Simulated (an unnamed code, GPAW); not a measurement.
# Accuracy in the optics of Sr3SiS (model structure), part 2 of 2

How far do the settings move the optical read-outs of Sr3SiS (model structure)? The cell was made here by substitution or stacking, whether or not such a phase is known. It was built so: All O replaced by S and Sn replaced by Si in the Pm-3m structure of Sr3SnO. The cell is first relaxed with the unnamed code.

GPAW 26.7.0; DFT, revPBE, plane-wave PAW (GPAW data sets), scalar-relativistic, RPA, optical limit.

So far. Step 3 (Ground state): There are states at the Fermi level within the smearing, so the occupations stay smeared and the carriers get a Drude term. Step 6 (Tetrahedron sum): The centre of weight of the strongest loss peak goes from 12.1 to 13.6 eV.

## 7. Carrier damping, 0.01 eV (continued)

The Im ε has structure finer than the step of the table below, so its rows give means over 0.5 eV, whole bins alone (the curve runs from 0.305 to 18.7 eV). Peaks (eV: height): base run 0.62: 24.2, 1.35: 12.0, 1.91: 11.7, 2.43: 11.6; carrier damping, 0.01 eV 0.62: 24.2, 1.35: 12.0, 1.91: 11.7, 2.43: 11.6.

The runs together. Im ε against photon energy; means over each step:

| photon energy (eV) | base run | carrier damping, 0.01 eV |
| --- | --- | --- |
| 1.0 | 10.6 | 10.6 |
| 1.5 | 10.5 | 10.5 |
| 2.0 | 10.1 | 10.1 |
| 2.5 | 10.8 | 10.8 |
| 3.0 | 6.79 | 6.79 |
| 3.5 | 4.10 | 4.10 |
| 4.0 | 3.65 | 3.65 |
| 4.5 | 3.50 | 3.50 |
| 5.0 | 3.44 | 3.44 |
| 5.5 | 2.13 | 2.13 |
| 6.0 | 1.34 | 1.34 |
| 6.5 | 1.33 | 1.33 |
| 7.0 | 1.27 | 1.27 |
| 7.5 | 2.32 | 2.32 |
| 8.0 | 2.08 | 2.08 |
| 8.5 | 1.74 | 1.74 |
| 9.0 | 1.74 | 1.74 |
| 9.5 | 1.28 | 1.28 |
| 10.0 | 0.843 | 0.843 |
| 10.5 | 0.672 | 0.672 |
| 11.0 | 0.575 | 0.575 |
| 11.5 | 0.864 | 0.864 |
| 12.0 | 0.450 | 0.450 |
| 12.5 | 0.335 | 0.335 |
| 13.0 | 0.293 | 0.293 |
| 13.5 | 0.258 | 0.258 |
| 14.0 | 0.296 | 0.296 |
| 14.5 | 0.250 | 0.250 |
| 15.0 | 0.252 | 0.252 |
| 15.5 | 0.207 | 0.207 |
| 16.0 | 0.258 | 0.258 |
| 16.5 | 0.281 | 0.281 |
| 17.0 | 0.335 | 0.335 |
| 17.5 | 0.350 | 0.350 |
| 18.0 | 0.242 | 0.242 |

The centre of weight of the strongest loss peak stays at 12.1 eV.

## 8. One more variant

In this try the input is made faulty on purpose, to show what that does.

Contents of df.py:

```python
from gpaw.response.df import DielectricFunction

df = DielectricFunction('full.gpw', frequencies={'type': 'nonlinear', 'domega0': 0.03, 'omega2': 8},
                        ecut=50,
                        eta=0.1,
                        nbands=137,
                        rate=0.1,
                        txt='df.txt')
for direction in ['x']:
    df.get_dielectric_function(xc='RPA', direction=direction, filename=f'df_{direction}.csv')
```

Launch:

```bash
$ OMP_NUM_THREADS=1 python df.py
```

Numbers of over 12 decimals in the logs are rounded to 6 here.

The program printed:

```text

--- standard output ---
[traceback left out]
AssertionError: (137, 83)
```

The run ended with an error.

The fault put into the input: more bands than the ground-state file holds.

The base run's input doesn't have this fault.

## 9. Local-field cutoff, 130 eV

The size of the dielectric matrix is changed.

df.py: that of step 8 with these lines changed.

```diff
@@ -3,5 +3,5 @@
 df = DielectricFunction('full.gpw', frequencies={'type': 'nonlinear', 'domega0': 0.03, 'omega2': 8},
-                        ecut=50,
+                        ecut=130,
                         eta=0.1,
-                        nbands=137,
+                        nbands=77,
                         rate=0.1,
```

Launch:

```bash
$ OMP_NUM_THREADS=1 python df.py
```

The program printed:

```text
Using integrator: PointIntegrator
NonLinearFrequencyDescriptor(from 0.000 to 57.539 eV, 483 points)
Nonperiodic BCs:  [False False False]
Using integrator: PointIntegrator
NonLinearFrequencyDescriptor(from 0.000 to 57.539 eV, 483 points)
Nonperiodic BCs:  [False False False]
Using integrator: PointIntegrator

Calculating chi0 body with:
    Ground state adapter containing:
    Number of spins: 1
    Number of kpoints: 216
    Number of irreducible kpoints: 20
    Number of completely occupied states: 17
    Number of partially occupied states: 26

[...]
Integral kind: spectral function wings

Calculating drude chi0 with:
    Number of frequency points:483
    Plasma frequency decay rate: 0.1 eV

    Ground state adapter containing:
    Number of spins: 1
    Number of kpoints: 216
    Number of irreducible kpoints: 20
    Number of completely occupied states: 17
    Number of partially occupied states: 26

Symmetries of q_c:
    Direct symmetries (Uq -> q): 48
    Indirect symmetries (TUq -> q): 0
In total 48 allowed symmetries.

20 groups of equivalent kpoints. 90.740741% reduction.

Integral kind: intraband
Plasma frequency:
[[0.12+0.j 0.  +0.j 0.  +0.j]
 [0.  -0.j 0.12+0.j 0.  +0.j]
 [0.  +0.j 0.  +0.j 0.12+0.j]]
```

Read-outs, printed or worked out from the files:

```
centre of weight of the strongest loss peak in the window : 12.17 eV
```

The Im ε has structure finer than the step of the table below, so its rows give means over 0.5 eV, whole bins alone (the curve runs from 0.305 to 18.7 eV). Peaks (eV: height): base run 0.62: 24.2, 1.35: 12.0, 1.91: 11.7, 2.43: 11.6; local-field cutoff, 130 eV 0.62: 24.2, 1.35: 11.9, 1.91: 11.7, 2.43: 11.5.

The runs together. The Im ε by photon energy; means over each step:

| photon energy (eV) | base run | local-field cutoff, 130 eV |
| --- | --- | --- |
| 1.0 | 10.6 | 10.6 |
| 1.5 | 10.5 | 10.5 |
| 2.0 | 10.1 | 10.1 |
| 2.5 | 10.8 | 10.8 |
| 3.0 | 6.79 | 6.79 |
| 3.5 | 4.10 | 4.09 |
| 4.0 | 3.65 | 3.62 |
| 4.5 | 3.50 | 3.47 |
| 5.0 | 3.44 | 3.42 |
| 5.5 | 2.13 | 2.12 |
| 6.0 | 1.34 | 1.33 |
| 6.5 | 1.33 | 1.33 |
| 7.0 | 1.27 | 1.23 |
| 7.5 | 2.32 | 2.17 |
| 8.0 | 2.08 | 2.00 |
| 8.5 | 1.74 | 1.65 |
| 9.0 | 1.74 | 1.73 |
| 9.5 | 1.28 | 1.34 |
| 10.0 | 0.843 | 0.853 |
| 10.5 | 0.672 | 0.673 |
| 11.0 | 0.575 | 0.557 |
| 11.5 | 0.864 | 0.901 |
| 12.0 | 0.450 | 0.493 |
| 12.5 | 0.335 | 0.342 |
| 13.0 | 0.293 | 0.298 |
| 13.5 | 0.258 | 0.258 |
| 14.0 | 0.296 | 0.308 |
| 14.5 | 0.250 | 0.256 |
| 15.0 | 0.252 | 0.251 |
| 15.5 | 0.207 | 0.202 |
| 16.0 | 0.258 | 0.253 |
| 16.5 | 0.281 | 0.269 |
| 17.0 | 0.335 | 0.319 |
| 17.5 | 0.350 | 0.352 |
| 18.0 | 0.242 | 0.249 |

The centre of weight of the strongest loss peak goes from 12.1 to 12.2 eV.

## 10. Runs side by side

Missteps, static runs and runs along another axis are left out of this table.

The series side by side:

| no. | run | centre of weight of the strongest loss peak in the window (eV) |
| --- | --- | --- |
| 1 | dielectric function, RPA | 12.12 |
| 2 | tetrahedron sum | 13.59 |
| 3 | carrier damping, 0.01 eV | 12.12 |
| 4 | local-field cutoff, 130 eV | 12.17 |

## 11. Outcome

```
centre of weight of the strongest loss peak in the window, first axis : 12.1 eV
```

The centre of weight of the loss peak, missteps apart, moves most in “tetrahedron sum” (+12 %). It changes by under 1 % in “local-field cutoff, 130 eV” and “carrier damping, 0.01 eV”. The carriers' damping of 0.1 eV is typed, not computed; it shapes the response at the lowest energies. The curves end at 19 eV, about where the summed bands run out. The cell grew by 29 % in the relaxation, which can come from the guessed start or, where layers or molecules are weakly bound, from the missing dispersion term; a larger cell lowers ε. GPAW's carrier term has the form −ωp²/(ω + i·rate)², which damps like twice the rate and fails at low energy, so the curves leave the lowest energies out. In the base run the sum runs over mesh points 0.19 Å⁻¹ apart with no interpolation, so peaks are partly noise of the mesh, and the Drude plasma energy, a sum over the Fermi surface, isn't converged.

[Machine, clock and banner lines and Python warnings are left out of the logs.]

[Logs are printed without paths, hosts, clocks, repeated set-up lines and the standing remarks that a program may print on its own settings, such as how far it seeks lower states.]

[Hosts, paths, dates, database ids (printed as entryN), source tags and the programs' standing remarks are cut or masked in the printed files.]
